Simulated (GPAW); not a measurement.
# Mg2Si (Fm-3m): G0W0 with GPAW, start to end

Wanted: ground state, empty states, screening and self-energy for Mg2Si (Fm-3m).

Main program and level: GPAW 26.7.0; PBE and many-body steps on it, plane waves.

**1. The starting structure**

The structure is cubic, space group Fm-3m (No. 225). Conventional cell: a = 6.350 Å, b = 6.350 Å, c = 6.350 Å, α = 90.00°, β = 90.00°, γ = 90.00°. Nearest to Mg lie 4 Si at 2.75 Å. Si has 8 Mg at 2.75 Å nearest. Farther neighbours are not listed.

The cell and positions come from the Crystallography Open Database and are kept as given unless a step says otherwise.

**2. Ground state**

This step: GPAW 26.7.0; DFT, PBE, plane waves, PAW.

The ground-state density comes first.

Contents of run.py:

```python
import json
import numpy as np
from gpaw.mpi import world
from ase import Atoms
from gpaw import GPAW, PW, FermiDirac

atoms = Atoms(['Mg', 'Mg', 'Si'],
    cell=[[0.0000000000, 3.1750000000, 3.1750000000],
      [3.1750000000, 0.0000000000, 3.1750000000],
      [3.1750000000, 3.1750000000, 0.0000000000]],
    scaled_positions=[[0.2500000000, 0.2500000000, 0.2500000000],
      [0.7500000000, 0.7500000000, 0.7500000000],
      [0.0000000000, 0.0000000000, 0.0000000000]],
    pbc=(True, True, True))
calc = GPAW(mode=PW(450),
    xc='PBE',
    kpts={'size': (6, 6, 6), 'gamma': True},
    occupations=FermiDirac(0.001),
    nbands=-7,
    convergence={'density': 1e-6, 'bands': -3},
    maxiter=100,
    txt='gs.txt')
atoms.calc = calc
res = {'energy': atoms.get_potential_energy()}
kpts = calc.get_ibz_k_points()
res['kpts'] = kpts
res['eigenvalues'] = [calc.get_eigenvalues(kpt=k) for k in range(len(kpts))]
res['n_electrons'] = calc.get_number_of_electrons()
calc.write('gs.gpw')

if world.rank == 0:
    with open('result.json', 'w') as f:
        json.dump(res, f, default=lambda x: x.tolist())
```

Run with:

```sh
mpirun -n 8 gpaw python run.py
```

Numbers of over 12 decimals in the logs are rounded to 6 here.

What it wrote:

```text
__  _  _
 | _ |_)|_||  |
 |__||  | ||/\| - 26.7.0

Input parameters:
  mode=PW(ecut=450.000000),
  convergence={'density': 1e-06, 'bands': -3},
  kpts=MonkhorstPack(size=(6, 6, 6), gamma=True),
  maxiter=100,
  nbands=-7,
  occupations=Occupations(name='fermi-dirac', width=0.001, fixmagmom=False),
  xc=XC(name='PBE')
  [... matrices ...]
Diagonalizing LCAO Hamiltonian
Converting LCAO to pw mode

                      Mg

            Mg

       Si

Atoms  # Å, Bohr magnetons
|   | symbol |        x |        y |        z |    initial magnetic moments |
| 0 |     Mg | 1.587500 | 1.587500 | 1.587500 | ( 0.0000,  0.0000,  0.0000) |
| 1 |     Mg | 4.762500 | 4.762500 | 4.762500 | ( 0.0000,  0.0000,  0.0000) |
| 2 |     Si | 0.000000 | 0.000000 | 0.000000 | ( 0.0000,  0.0000,  0.0000) |

Unit cell  # Å
| periodic |        x |        y |        z |  lengths |    angles |
|      yes | 0.000000 | 3.175000 | 3.175000 | 4.490128 | 60.000000 |
|      yes | 3.175000 | 0.000000 | 3.175000 | 4.490128 | 60.000000 |
|      yes | 3.175000 | 3.175000 | 0.000000 | 4.490128 | 60.000000 |

Number of symmetries: 48
Symmetry operations  # r_c * U_cc + t_c -> r_c
|    | kind |            matrix            |
|  0 |  σ   |  1, 0, 0,  1, 0,-1,  1,-1, 0 |
|  1 |  C2  |  1, 0, 0,  1,-1, 0,  1, 0,-1 |
|  2 |  E   |  1, 0, 0,  0, 1, 0,  0, 0, 1 |
|  3 |  σ   |  1, 0, 0,  0, 0, 1,  0, 1, 0 |
|  4 |  C4  |  1, 0,-1,  1, 0, 0,  1,-1, 0 |
|  5 |  S6  |  1, 0,-1,  1,-1, 0,  1, 0, 0 |
|  6 |  σ   |  1, 0,-1,  0, 1,-1,  0, 0,-1 |
|  7 |  C3  |  1, 0,-1,  0, 0,-1,  0, 1,-1 |
|  8 |  S6  |  1,-1, 0,  1, 0, 0,  1, 0,-1 |
|  9 |  C4  |  1,-1, 0,  1, 0,-1,  1, 0, 0 |
| 10 |  C3  |  1,-1, 0,  0,-1, 1,  0,-1, 0 |
| 11 |  σ   |  1,-1, 0,  0,-1, 0,  0,-1, 1 |
| 12 |  σ   |  0, 1, 0,  1, 0, 0,  0, 0, 1 |
| 13 |  C4  |  0, 1, 0,  0, 1,-1, -1, 1, 0 |
| 14 |  C3  |  0, 1, 0,  0, 0, 1,  1, 0, 0 |
| 15 |  S6  |  0, 1, 0, -1, 1, 0,  0, 1,-1 |
| 16 |  C2  |  0, 1,-1,  1, 0,-1,  0, 0,-1 |
| 17 |  σ   |  0, 1,-1,  0, 1, 0, -1, 1, 0 |
| 18 |  S4  |  0, 1,-1,  0, 0,-1,  1, 0,-1 |
| 19 |  C4  |  0, 1,-1, -1, 1, 0,  0, 1, 0 |
| 20 |  C3  |  0, 0, 1,  1, 0, 0,  0, 1, 0 |
| 21 |  σ   |  0, 0, 1,  0, 1, 0,  1, 0, 0 |
| 22 |  S6  |  0, 0, 1,  0,-1, 1, -1, 0, 1 |
| 23 |  C4  |  0, 0, 1, -1, 0, 1,  0,-1, 1 |
| 24 |  S4  |  0, 0,-1,  1, 0,-1,  0, 1,-1 |
| 25 |  C3  |  0, 0,-1,  0, 1,-1,  1, 0,-1 |
| 26 |  C2  |  0, 0,-1,  0,-1, 0, -1, 0, 0 |
| 27 |  S6  |  0, 0,-1, -1, 0, 0,  0,-1, 0 |
| 28 |  S4  |  0,-1, 1,  1,-1, 0,  0,-1, 0 |
| 29 |  C4  |  0,-1, 1,  0, 0, 1, -1, 0, 1 |
| 30 |  C2  |  0,-1, 1,  0,-1, 0,  1,-1, 0 |
| 31 |  σ   |  0,-1, 1, -1, 0, 1,  0, 0, 1 |
| 32 |  C3  |  0,-1, 0,  1,-1, 0,  0,-1, 1 |
| 33 |  S6  |  0,-1, 0,  0, 0,-1, -1, 0, 0 |
| 34 |  S4  |  0,-1, 0,  0,-1, 1,  1,-1, 0 |
| 35 |  C2  |  0,-1, 0, -1, 0, 0,  0, 0,-1 |
| 36 |  C2  | -1, 1, 0,  0, 1, 0,  0, 1,-1 |
| 37 |  S6  | -1, 1, 0,  0, 1,-1,  0, 1, 0 |
| 38 |  S4  | -1, 1, 0, -1, 0, 1, -1, 0, 0 |
| 39 |  C3  | -1, 1, 0, -1, 0, 0, -1, 0, 1 |
| 40 |  S6  | -1, 0, 1,  0, 0, 1,  0,-1, 1 |
| 41 |  C2  | -1, 0, 1,  0,-1, 1,  0, 0, 1 |
| 42 |  C3  | -1, 0, 1, -1, 1, 0, -1, 0, 0 |
| 43 |  S4  | -1, 0, 1, -1, 0, 0, -1, 1, 0 |
| 44 |  C2  | -1, 0, 0,  0, 0,-1,  0,-1, 0 |
| 45 |  i   | -1, 0, 0,  0,-1, 0,  0, 0,-1 |
| 46 |  σ   | -1, 0, 0, -1, 1, 0, -1, 0, 1 |
| 47 |  C2  | -1, 0, 0, -1, 0, 1, -1, 1, 0 |

BZ-sampling:
  Number of BZ points: 216
  Number of IBZ points: 16

  Monkhorst-Pack size: [6, 6, 6]
  Monkhorst-Pack shift: [0.083333, 0.083333, 0.083333]

K-points  # in reciprocal-cell coordinates
|     |                                coordinates |     weight |
|   0 | (  0.00000000,   0.00000000,   0.00000000) | 0.00462963 |
|   1 | (  0.16666667,   0.16666667,   0.00000000) | 0.02777778 |
|   2 | (  0.16666667,   0.16666667,   0.16666667) | 0.03703704 |
|   3 | (  0.33333333,   0.16666667,   0.16666667) | 0.05555556 |
|   4 | (  0.33333333,   0.33333333,  -0.33333333) | 0.05555556 |
|   5 | (  0.33333333,   0.33333333,   0.00000000) | 0.02777778 |
|   6 | (  0.33333333,   0.33333333,   0.16666667) | 0.11111111 |
|   7 | (  0.33333333,   0.33333333,   0.33333333) | 0.03703704 |
|   8 | (  0.50000000,   0.33333333,  -0.33333333) | 0.11111111 |
|   9 | (  0.50000000,   0.33333333,  -0.16666667) | 0.05555556 |
| ... |                                            |            |
|  15 | (  0.50000000,   0.50000000,   0.50000000) | 0.01851852 |

Plane wave coefficients: 1411
Cutoff: 450.000000 eV

Spin-components: 1 (collinear spins)
Bands:           19
Projectors:      15
Spin-degeneracy: 2
Datatype:        complex128

  Storage: CPU
  Wave functions: 6_863_104 bytes (857_888 per core)
  Projectors: 7_946_752 bytes (993_344 per core)
  [... matrices ...]
Parallelization:
  kpt:    8
  domain: 1
  band:   1

Density:
  Valence electrons: 24.0
  Components: 1
  Grid points: [24 24 24]
  Charge: 0.0  # |e|

Potential:
  Grid points: [24 24 24]

species:
  Mg:
    name:    Magnesium
    Z:       12.0
    valence: 10
    core:    2
    charge:  0.0  # [|e|]
    compensation charges:
      type: gauss
      rc: 0.33  # [Å]
      lmax: 2
    cutoffs:
      filter: 1.86  # [Å]
      core: 0.54  # [Å]
    projectors
    | kind |    occ | energy [eV] | rcut [Å] |
    |   2s |  2.000 |     -79.840 |    1.090 |
    |   3s |  2.000 |      -4.705 |    1.090 |
    |   2p |  6.000 |     -46.613 |    1.085 |
    |   3p |  0.000 |      -1.330 |    1.085 |
    |    d |        |       0.000 |    1.037 |

    Using partial waves for Mg as LCAO basis

  Si:
    name:    Silicon
    Z:       14.0
    valence: 4
    core:    10
    charge:  0.0  # [|e|]
    compensation charges:
      type: gauss
      rc: 0.33  # [Å]
      lmax: 2
    cutoffs:
      filter: 1.86  # [Å]
      core: 2.06  # [Å]
    projectors
    | kind |    occ | energy [eV] | rcut [Å] |
    |   3s |  2.000 |     -10.812 |    1.058 |
    |   3p |  2.000 |      -4.081 |    1.058 |
    |    s |        |      16.399 |    1.058 |
    |    p |        |      23.130 |    1.058 |
    |    d |        |       0.000 |    1.058 |

    Using partial waves for Si as LCAO basis

Reference energy: -18785.634028  # eV

eigensolver:
  PPCG
  Converge bands: -3
  niter=2

density mixing:
  MSR1-Mixer
  Pratt-step length: 0.05
  Maximum mixing coefficient: 0.75
  Old densities: 10
  SVD Regularization: 0.005
  Good broyden scale: 1.0
  Trust region scale: 1.0
  Backstep threshold: 4.0
  History deletion threshold: 6.0
  Fourier metric: weight=20.0, sigma=0.015

occupation numbers:
  Fermi-Dirac:
    width: 0.0010  # eV

poisson solver:
  ecut: 3600.000000  # eV

xc functional:
  name: PBE with 2 nearest neighbor stencil

Initialization done in: 2.626 s

convergence criteria:
- Maximum integral of absolute [dens]ity change: 1e-06 electrons / valence electron
- Maximum [total energy] change in last 3 cyles: 0.0005 eV / valence electron
- Maximum integral of absolute [eigenst]ate change: 4e-08 eV^2 / valence electron
maximum number of iterations: 100

SCF iterations
|iter     |     time |      energy | eigst |  dens |
|iter:   1|  |   -9.503572 | +0.74 |       |
|iter:   2|  |   -9.412550 | -1.40 | -1.14 |
|iter:   3|  |   -9.065107 | -1.14 | -1.18 |
|iter:   4|  |   -9.071071 | -3.03 | -1.81 |
|iter:   5|  |   -9.072363c| -3.58 | -2.22 |
|iter:   6|  |   -9.072371c| -5.13 | -3.60 |
|iter:   7|  |   -9.072373c| -6.12 | -4.01 |
|iter:   8|  |   -9.072373c| -7.57c| -4.85 |
|iter:   9|  |   -9.072373c| -8.50c| -5.78 |
|iter:  10|  |   -9.072373c| -8.57c| -6.51c|

Converged in 10 steps
SCF loop duration: 2.201 s (0.220 s/step)
Energy contributions relative to reference atoms: (reference = -18785.634028)
  [... matrices ...]
Energy contributions:
  Kinetic:           5.494284
  Coulomb:          -1.867679
  Zero:             -0.058580
  External:          0.000000
  Xc:              -12.640398
  Entropy:          -0.000000
  Spinorbit:         0.000000
  ----------------------------
  Free energy:      -9.072373
  Extrapolated:     -9.072373

dipole moment: (-13.818021, -13.818021, -13.818021)  # |e|*Ang

Fermi level: 4.220
Eigenvalues  # (at kpt = [0.000, 0.000, 0.000])
| band index |      eig [eV] | occ [0-2] |
|          0 |       -71.924 |     2.000 |
|        ... |               |           |
|          4 |       -38.703 |     2.000 |
|          5 |       -38.691 |     2.000 |
|          6 |       -38.691 |     2.000 |
|          7 |       -38.691 |     2.000 |
|          8 |        -5.001 |     2.000 |
|          9 |         4.109 |     2.000 |
|         10 |         4.109 |     2.000 |
|         11 |         4.109 |     2.000 |
|         12 |         5.991 |     0.000 |
|         13 |         6.677 |     0.000 |
|         14 |         6.677 |     0.000 |
|         15 |         6.677 |     0.000 |
|         16 |        10.635 |     0.000 |
|         17 |        11.420 |     0.000 |
|         18 |        11.420 |     0.000 |

Gap: 0.204 eV
Transition (v -> c):
  (s=0, k=0, n=11, [0.00, 0.00, 0.00]) -> (s=0, k=12, n=12, [0.50, 0.50, 0.00])
Direct/indirect transitions are different
Direct gap: 1.883 eV
Transition at: (s=0, k=0, n=11, [0.00, 0.00, 0.00])
# Writing to gs.gpw (mode='')
  [... matrices ...]
```

Elapsed: 7 s, on 8 MPI ranks of Intel Xeon Platinum 8259CL at 2.50GHz (Skylake/Cascade Lake), shared host; peak memory 1.3 GiB.

This step gave:

```yaml
total_energy: -9.072 eV
gap: 0.2040 eV
k_of_the_valence_top: 0, 0, 0
k_of_the_conduction_bottom: 0.5, 0.5, 0
least_direct_gap: 1.883 eV
```

The gap is indirect, with the least direct gap 1.68 eV higher.

**3. Bands along the symmetry lines**

The cheap functional maps the bands first; the places of the edges decide which points the dearer methods must see.

Contents of run.py:

```python
import json
import numpy as np
from gpaw.mpi import world
from gpaw import GPAW

path = [[0.000000, 0.000000, 0.000000],
    [0.062500, 0.000000, 0.062500],
    [0.125000, 0.000000, 0.125000],
    [0.187500, 0.000000, 0.187500],
    [0.250000, 0.000000, 0.250000],
    [0.312500, 0.000000, 0.312500],
    [0.375000, 0.000000, 0.375000],
    [0.437500, 0.000000, 0.437500],
    [0.500000, 0.000000, 0.500000],
    [0.515625, 0.031250, 0.515625],
    [0.531250, 0.062500, 0.531250],
    [0.546875, 0.093750, 0.546875],
    [0.562500, 0.125000, 0.562500],
    [0.578125, 0.156250, 0.578125],
    [0.593750, 0.187500, 0.593750],
    [0.609375, 0.218750, 0.609375],
    [0.625000, 0.250000, 0.625000],
    [0.375000, 0.375000, 0.750000],
    [0.328125, 0.328125, 0.656250],
    [0.281250, 0.281250, 0.562500],
    [0.234375, 0.234375, 0.468750],
    [0.187500, 0.187500, 0.375000],
    [0.140625, 0.140625, 0.281250],
    [0.093750, 0.093750, 0.187500],
    [0.046875, 0.046875, 0.093750],
    [0.000000, 0.000000, 0.000000],
    [0.062500, 0.062500, 0.062500],
    [0.125000, 0.125000, 0.125000],
    [0.187500, 0.187500, 0.187500],
    [0.250000, 0.250000, 0.250000],
    [0.312500, 0.312500, 0.312500],
    [0.375000, 0.375000, 0.375000],
    [0.437500, 0.437500, 0.437500],
    [0.500000, 0.500000, 0.500000],
    [0.500000, 0.468750, 0.531250],
    [0.500000, 0.437500, 0.562500],
    [0.500000, 0.406250, 0.593750],
    [0.500000, 0.375000, 0.625000],
    [0.500000, 0.343750, 0.656250],
    [0.500000, 0.312500, 0.687500],
    [0.500000, 0.281250, 0.718750],
    [0.500000, 0.250000, 0.750000],
    [0.500000, 0.218750, 0.718750],
    [0.500000, 0.187500, 0.687500],
    [0.500000, 0.156250, 0.656250],
    [0.500000, 0.125000, 0.625000],
    [0.500000, 0.093750, 0.593750],
    [0.500000, 0.062500, 0.562500],
    [0.500000, 0.031250, 0.531250],
    [0.500000, 0.000000, 0.500000]]
calc = GPAW('gs.gpw').fixed_density(kpts=path,
    symmetry='off',
    nbands=22,
    convergence={'bands': 18},
    txt='bands.txt')
res = {}
kpts = calc.get_ibz_k_points()
res['kpts'] = kpts
res['eigenvalues'] = [calc.get_eigenvalues(kpt=k) for k in range(len(kpts))]
res['n_electrons'] = calc.get_number_of_electrons()

if world.rank == 0:
    with open('result.json', 'w') as f:
        json.dump(res, f, default=lambda x: x.tolist())
```

Run with:

```sh
mpirun -n 8 gpaw python run.py
```

What it wrote:

```text
Diagonalizing LCAO Hamiltonian
Converting LCAO to pw mode
convergence criteria:
- Maximum integral of absolute [eigenst]ate change: 4e-08 eV^2 / valence electron
maximum number of iterations: 100

SCF iterations
|iter     |     time |      energy | eigst |  dens |
|iter:   1|  |             | +1.08 |       |
|iter:   2|  |             | -0.10 |       |
|iter:   3|  |             | -0.23 |       |
[...]
|iter:   7|  |             | -5.56 |       |
|iter:   8|  |             | -6.97 |       |
|iter:   9|  |             | -7.61c|       |
SCF steps: 9
  __  _  _
 | _ |_)|_||  |
 |__||  | ||/\| - 26.7.0

Input parameters:
  mode=PW(ecut=450.000000),
  convergence={'bands': 18},
  gpts=array([24, 24, 24]),
  kpts=KPoints(kpts=array([[0.      , 0.      , 0.      ],
         [0.0625  , 0.      , 0.0625  ],
         [0.125   , 0.      , 0.125   ],
         [0.1875  , 0.      , 0.1875  ],
[...]
[0.515625, 0.03125 , 0.515625],
[...]
[0.546875, 0.09375 , 0.546875],
[...]
[0.578125, 0.15625 , 0.578125],
[...]
[0.609375, 0.21875 , 0.609375],
[...]
[0.328125, 0.328125, 0.65625 ],
[...]
[0.234375, 0.234375, 0.46875 ],
[...]
[0.140625, 0.140625, 0.28125 ],
[...]
[0.046875, 0.046875, 0.09375 ],
[...]
[0.5     , 0.0625  , 0.5625  ],
         [0.5     , 0.03125 , 0.53125 ],
         [0.5     , 0.      , 0.5     ]])),
  maxiter=100,
  nbands=22,
  occupations=Occupations(name='fermi-dirac', width=0.001, fixmagmom=False),
  parallel={},
  symmetry=Symmetry(point_group=False, time_reversal=False),
  xc=XC(name='PBE')
  [... matrices ...]
timing:  # [seconds]
  Total: 0.039  # ━━━━━━━━━━━━━━━━━━━━━━━━━━━━━━━━━━━━━━━━━━━━━━━━━━━━━━━━━━━
```

Run time: 8.8 s. Hardware: 8 MPI ranks; peak memory 1.4 GiB.

This step gave:

* gap: 0.2040 eV
* k of the valence top: 0, 0, 0
* k of the conduction bottom: 0.5, 0, 0.5
* least direct gap: 1.883 eV

The gap is 0.204 eV, as in the run before at this level.

The electronic bands at the labelled points (eV, zero at the top of the highest filled band):

| point | band 9 | band 10 | band 11 | band 12 | band 13 | band 14 | band 15 | band 16 |
| --- | --- | --- | --- | --- | --- | --- | --- | --- |
| Γ | -9.11 | 0.00 | 0.00 | 0.00 | 1.88 | 2.57 | 2.57 | 2.57 |
| halfway | -8.38 | -2.42 | -1.25 | -1.25 | 1.22 | 1.79 | 4.80 | 4.80 |
| X | -7.12 | -4.43 | -1.94 | -1.94 | 0.20 | 0.41 | 7.94 | 7.94 |
| halfway | -7.11 | -4.32 | -2.59 | -1.86 | 0.39 | 1.27 | 7.04 | 7.30 |
| U | -7.14 | -4.01 | -3.44 | -1.62 | 0.70 | 2.98 | 5.85 | 6.09 |
| jump to K | -7.14 | -4.01 | -3.44 | -1.62 | 0.70 | 2.98 | 5.85 | 6.09 |
| halfway | -8.32 | -2.90 | -1.96 | -0.39 | 2.38 | 3.39 | 3.46 | 3.79 |
| Γ | -9.11 | 0.00 | 0.00 | 0.00 | 1.88 | 2.57 | 2.57 | 2.57 |
| halfway | -8.57 | -2.79 | -0.43 | -0.43 | 1.67 | 3.02 | 3.02 | 4.84 |
| L | -7.68 | -4.76 | -0.70 | -0.70 | 1.27 | 2.55 | 2.55 | 5.02 |
| halfway | -7.42 | -4.37 | -2.49 | -1.47 | 2.16 | 2.40 | 4.51 | 5.06 |
| W | -7.07 | -3.60 | -3.60 | -2.65 | 2.67 | 3.57 | 3.57 | 3.91 |
| halfway | -7.10 | -4.22 | -2.65 | -2.36 | 1.17 | 1.50 | 5.87 | 6.02 |
| X | -7.12 | -4.43 | -1.94 | -1.94 | 0.20 | 0.41 | 7.94 | 7.94 |

The electronic bands as a text plot (rows in eV, shown from -8.0 to 3.9 only):

```
    3.7 |                     +++++++                +   ++
    3.2 |  ++             +     +++      ++++       +   ++ +
    2.7 |+++++           +       ++++++++++  +++++++   + ++++
    2.2 | +++                 +++  +++  +++         +++++   +
    1.7 |+   +++        +   ++        ++   ++++   +++        +
    1.2 |     ++++     +   +                   +++           ++
    0.7 |       +++++ + +++                                   +++
    0.2 |*         +++++           ******                       +
   -0.3 | ***                   ***  *  *******
   -0.8 |  ***              ****   **          ******
   -1.3 |     **           *     ****    **         ***
   -1.8 |    *  ***********     *          *         * *        *
   -2.3 |     **      *          **                   * **   ***
   -2.8 |              **     ***           *          *  ****
   -3.3 |       **       ** ****             **         ** **
   -3.8 |         *       ****                          *****
   -4.3 |          *******                     *      **     ****
   -4.8 |                                       ******
   -5.3 |
   -5.8 |
   -6.3 |
   -6.8 |
   -7.3 |          *********                          ***********
   -7.8 |         *         ****                ******
         Γ           X  U|K            Γ         L        W     X
```

**4. Empty states on the mesh, 4×4×4 mesh, 765 bands**

The sums over transitions need many empty states on a uniform mesh; this step solves for them.

Contents of run.py:

```python
import json
import numpy as np
from gpaw.mpi import world
from gpaw import GPAW

calc = GPAW('gs.gpw').fixed_density(kpts={'size': (4, 4, 4), 'gamma': True},
    parallel={'domain': 1, 'band': 1},
    txt='nscf.txt')
calc.diagonalize_full_hamiltonian(nbands=765)
calc.write('full.gpw', mode='all')
res = {}
kpts = calc.get_ibz_k_points()
res['kpts'] = kpts
res['eigenvalues'] = [calc.get_eigenvalues(kpt=k) for k in range(len(kpts))]
res['n_electrons'] = calc.get_number_of_electrons()

if world.rank == 0:
    with open('result.json', 'w') as f:
        json.dump(res, f, default=lambda x: x.tolist())
```

Run with:

```sh
mpirun -n 8 gpaw python run.py
```

What it wrote:

```text
Diagonalizing LCAO Hamiltonian
Converting LCAO to pw mode
convergence criteria:
- Maximum integral of absolute [eigenst]ate change: 4e-08 eV^2 / valence electron
maximum number of iterations: 100

SCF iterations
|iter     |     time |      energy | eigst |  dens |
|iter:   1|  |             | +0.91 |       |
|iter:   2|  |             | -1.02 |       |
|iter:   3|  |             | -2.07 |       |
|iter:   4|  |             | -3.40 |       |
|iter:   5|  |             | -4.28 |       |
|iter:   6|  |             | -5.48 |       |
|iter:   7|  |             | -6.32 |       |
|iter:   8|  |             | -7.47c|       |
SCF steps: 8
  __  _  _
 | _ |_)|_||  |
 |__||  | ||/\| - 26.7.0

Input parameters:
  mode=PW(ecut=450.000000),
  convergence={'density': 1e-06, 'bands': -3},
  gpts=array([24, 24, 24]),
  kpts=MonkhorstPack(size=(4, 4, 4), gamma=True),
  maxiter=100,
  nbands=19,
  occupations=Occupations(name='fermi-dirac', width=0.001, fixmagmom=False),
  parallel={'domain': 1, 'band': 1},
  xc=XC(name='PBE')
Matrix size: 1411x1411
# Writing to full.gpw (mode='all')
  [... matrices ...]

timing:  # [seconds]
  Total: 3.644  # ━━━━━━━━━━━━━━━━━━━━━━━━━━━━━━━━━━━━━━━━━━━━━━━━━━━━━━━━━━━
```

Elapsed: 9.2 s, on 8 MPI ranks; peak memory 2.4 GiB.

This step gave:

| Quantity | Value |
| --- | --- |
| gap | 0.2040 eV |
| k of the valence top | 0, 0, 0 |
| k of the conduction bottom | 0.5, 0.5, 0 |
| least direct gap | 1.883 eV |
| k points computed | 8 |
| lowest point of the top converged band, above the valence top | 289.1698 eV |

On this mesh the gap is 0.204 eV.

(Continued in part 2 of 2.)

[Paths, hosts, dates, memory and timing lines, banners, echoed tables and standing remarks are left out of the program output.]

[Logs are printed without paths, hosts, clocks, repeated set-up lines and the standing remarks that a program may print on its own settings, such as how far it seeks lower states.]

[Runs of the session that timed out or met a known fault of the program may be left out.]

[Hosts, paths, dates, database ids (printed as entryN), source tags and the programs' standing remarks are cut or masked in the printed files.]
